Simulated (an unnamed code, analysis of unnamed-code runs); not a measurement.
# Moving an added hole between O sites in YPO4 (I4_1/amd), part 4 of 4

Aim: the energy barrier that a trapped hole meets when it moves from one O atom to another one nearby in YPO4 (I4_1/amd). The model is a cell of 96 host atoms.

unnamed code; plane-wave PAW DFT, PBEsol+U; relaxation of all atoms of a supercell at fixed charge in a uniform background; PAW set soft_1.

So far. Step 4 (The hole on the second site): The largest changes of the moments are 0.70 μB on O11, 0.02 μB on O6 and 0.02 μB on O7. The largest part sits on the chosen site. Step 5 (Points on the line between the two structures): Under PBEsol+U (8 eV) at the zone centre alone, the highest filled state is spin down, spread over 35 of 96 atoms, and the lowest empty one, 2.11 eV above it, is spin down, spread over 2 of 96 atoms.

## Step 5: Points on the line between the two structures (continued)

Level of this step: plane-wave PAW DFT, PBEsol+U; single point of a supercell at fixed charge in a uniform background; PAW set soft_1 (unnamed code).

Valence density in the ac plane at fractional y = 0.456, through the centre, with atoms of O and Y within 0.45 Å of it. It is the smooth field of the valence electrons, not physical close to the nuclei.

Ten even steps from '_' (0.0 e/Å³) to '@' (7.2 e/Å³), each cell a mean:
```
--..______________________..====--..______________________::====
..________________________..::::..________________________..::::
____....________..----..____________....________..----..________
____....______..++@@##..____________....______..++@@##..________
______________::==**--________________________::==**--__________
________________..______________________________....____________
______..--::__________________________..--::____________________
____::##@@==________________________::##@@==____________________
____--##**::________..--::..________--****::________..--::..____
____......________..==**--..________......________..--++--..____
..__________________::::..____......________________..::..____..
--..________________________::----::______________________..::--
--..______________________..--==--..______________________..====
..__________________________..::..________________________..::::
____....________..----..____________....________..----..________
____....______..++@@##..____________....______..++@@##..________
______________..==++::________________________::==**--__________
________________________________________________..______________
______::--..__________________________..--::____________________
____--##%%--________________________::##@@--____________________
____--##++..________::--::__________--##**::________..--::..____
____....__________..==++::__________......________..--++--..____
____________________....______....__________________..::..______
::..________________________::----..________________________::--
```
Columns run along a (11.4 Å), rows up along c (11.4 Å). Atoms in or near the plane, at fractional coordinates: O at (0.29, 0.34), O at (0.11, 0.16), O at (0.32, 0.09), O at (0.29, 0.84), O at (0.12, 0.66), O at (0.33, 0.58), Y at (0.99, 0.99), Y at (0.00, 0.50), O at (0.79, 0.34), O at (0.62, 0.16), O at (0.83, 0.09), O at (0.79, 0.84), O at (0.62, 0.66), O at (0.83, 0.59) and more.

Electrostatic potential energy in the ac plane at fractional y = 0.456, through the centre, with atoms of O and Y within 0.45 Å of it. With pseudopotentials it is smooth inside the atoms' cores, unlike the true potential.

Ten even steps from '_' (-38 eV) to '@' (14 eV), each cell a mean:
```
__==%%@@@@@@@@@@@@@@@@%%##::______--##@@@@@@@@@@@@@@@@%%**::____
--##%%@@@@@@@@@@@@@@@@%%##==....==##%%@@@@@@@@@@@@@@@@%%**--__..
%%%%####@@@@@@@@##++==##%%##**##%%%%####@@@@@@@@##++++##%%******
@@@@####%%####**::__::**@@@@@@@@@@@@####%%####**::__::**@@%%%%@@
@@@@@@%%**====++::::++@@@@@@@@@@@@@@@@%%**==++++::::==@@@@@@@@@@
@@@@@@##++==++##%%%%@@@@@@@@@@@@@@@@@@##++==++####%%@@@@@@@@@@@@
@@@@@@**==++##%%@@@@@@@@@@@@@@@@@@@@%%**--++##%%@@@@@@@@@@@@@@@@
@@@@++..__--%%@@@@@@@@@@@@@@@@@@@@@@++..__--%%@@@@@@@@@@@@@@@@@@
@@%%==::::**@@@@@@@@##==++%%@@@@@@%%==..::**@@@@@@@@**==++%%@@@@
%%%%%%##%%@@@@@@@@%%--::==%%%%%%%%%%####%%@@@@@@@@%%--::==%%%%%%
==**%%@@@@@@@@@@@@@@****##%%**==--++##%%@@@@@@@@@@@@##**%%##**==
__--##%%@@@@@@@@@@@@@@@@%%++..____::**%%@@@@@@@@@@@@@@@@%%==..__
__==##@@@@@@@@@@@@@@@@%%##--______--##%%@@@@@@@@@@@@@@%%**::____
==##%%@@@@@@@@@@@@@@%%%%##++::::==##%%@@@@@@@@@@@@@@@@%%##==..::
%%%%####%%@@%%%%**----##%%######%%%%####@@@@@@@@##++++##%%######
@@%%####%%####++..__..**%%%%%%@@@@@@####%%####**::__::**@@@@@@@@
@@@@@@%%**==++++::..==%%@@@@@@@@@@@@@@%%**====++::::==@@@@@@@@@@
@@@@@@%%**++**####%%%%@@@@@@@@@@@@@@@@##++==++##%%%%@@@@@@@@@@@@
@@@@%%**==++%%%%%%%%@@@@@@@@@@@@@@@@%%**==++##%%@@@@@@@@@@@@@@@@
@@@@++..__==%%@@@@@@@@%%@@@@@@@@@@@@++..__--%%@@@@@@@@@@@@@@@@@@
@@%%==..::##@@@@@@%%**--++%%@@@@@@%%==..::**@@@@@@@@##==++%%@@@@
%%%%%%##%%@@@@@@@@##--::++%%%%%%%%%%%%##%%@@@@@@@@%%==::==%%@@%%
++##%%@@@@@@@@@@@@@@####%%%%**====**%%@@@@@@@@@@@@@@##**%%%%**++
..==##@@@@@@@@@@@@@@@@@@%%++..____--##%%@@@@@@@@@@@@@@@@%%++..__
```
Columns run along a (11.4 Å; values clipped at the 3rd and 97th percentile), rows up along c (11.4 Å). Atoms in or near the plane, at fractional coordinates: O at (0.29, 0.34), O at (0.11, 0.16), O at (0.32, 0.09), O at (0.29, 0.84), O at (0.12, 0.66), O at (0.33, 0.58), Y at (0.99, 0.99), Y at (0.00, 0.50), O at (0.79, 0.34), O at (0.62, 0.16), O at (0.83, 0.09), O at (0.79, 0.84), O at (0.62, 0.66), O at (0.83, 0.59) and more.

Free energies from the first end:

```
started from  fraction  energy (eV)  moment change on O10 (μB)  on O11 (μB)
  first site         0        0.000                       0.70         0.00
  first site     0.125        0.040                       0.68         0.00
  first site      0.25        0.162                       0.67         0.01
  first site     0.375        0.364                       0.65         0.01
  first site       0.5        0.647                       0.64         0.01
  first site     0.625        1.005                       0.61         0.03
 second site     0.875        0.040                       0.00         0.68
 second site      0.75        0.162                       0.01         0.67
 second site     0.625        0.364                       0.01         0.65
 second site       0.5        0.647                       0.01         0.64
 second site     0.375        1.004                       0.03         0.61
      shared       0.5        1.017                       0.35         0.35
 second site         1        0.000                       0.00         0.70
```

## Step 6: What came out

| Quantity | Value |
| --- | --- |
| barrier forward | 0.65 eV |
| barrier backward | 0.65 eV |
| distance of the two sites without the carrier | 2.38 Å |
| carrier at the midpoint | on one site |

On this line the hole must cross 0.65 eV to hop 2.38 Å; both ends have the same energy within 0.005 eV. At the midpoint the lowest state found keeps the carrier on one site, so the two localised curves cross in a cusp. This suggests weak coupling and a hop slower than the barrier alone implies, though U itself penalises the shared state. With an assumed attempt frequency of 1e13 per second the rate at 300 K would be 1e+02 per second for this barrier, if every crossing succeeded. A straight line need not be the lowest path, so the true barrier at this U can be lower, or higher if the ends can still break their symmetry. No run compares the localised hole with one spread in the band, so its binding is unknown and the barrier may exceed it. The program's search for lower electronic states was switched off in all runs, so that each state is followed; none is shown to be the lowest at its structure. No image-charge correction is applied; it nearly cancels along the line while the charge stays localised. Keep in mind: sampling at the zone centre alone can move energies of charged and open-shell states by tenths of an eV or more in cells of this size; gap and trapping depend on the U chosen (O p 8.0 eV).

Measured cost of this study's runs, whether or not they are used above (unnamed code, YPO4, cutoff 420 eV), on shared hosts:

| run | level | atoms | charge | k-mesh | hardware | runs | wall time |
| --- | --- | --- | --- | --- | --- | --- | --- |
| cell relaxation | PBEsol | 12 | 0 | 6×6×6 | 4 threads of Arm Neoverse V1 | 1 | 19 s |
| relaxation of atoms | PBEsol+U | 96 | 0 | 1×1×1 | 4 threads of Arm Neoverse V2 | 1 | 66 s |
| relaxation of atoms | PBEsol+U, spin-polarised | 96 | +1 | 1×1×1 | 4 threads of Arm Neoverse V2 | 2 | 2.4 to 2.5 min each |
| SCF, from a saved state | PBEsol+U, spin-polarised | 96 | +1 | 1×1×1 | 4 threads of Arm Neoverse V2 | 10 | 35 to 39 s each |
| SCF | PBEsol+U, spin-polarised | 96 | +1 | 1×1×1 | 4 threads of Arm Neoverse V2 | 1 | 46 s |

Each time is that of one step. Some steps read the files of earlier runs, which need not all be listed here.

[Logs are printed without paths, hosts, clocks, repeated set-up lines and the standing remarks that a program may print on its own settings, such as how far it seeks lower states.]

[Hosts, paths, dates, database ids (printed as entryN), source tags and the programs' standing remarks are cut or masked in the printed files.]
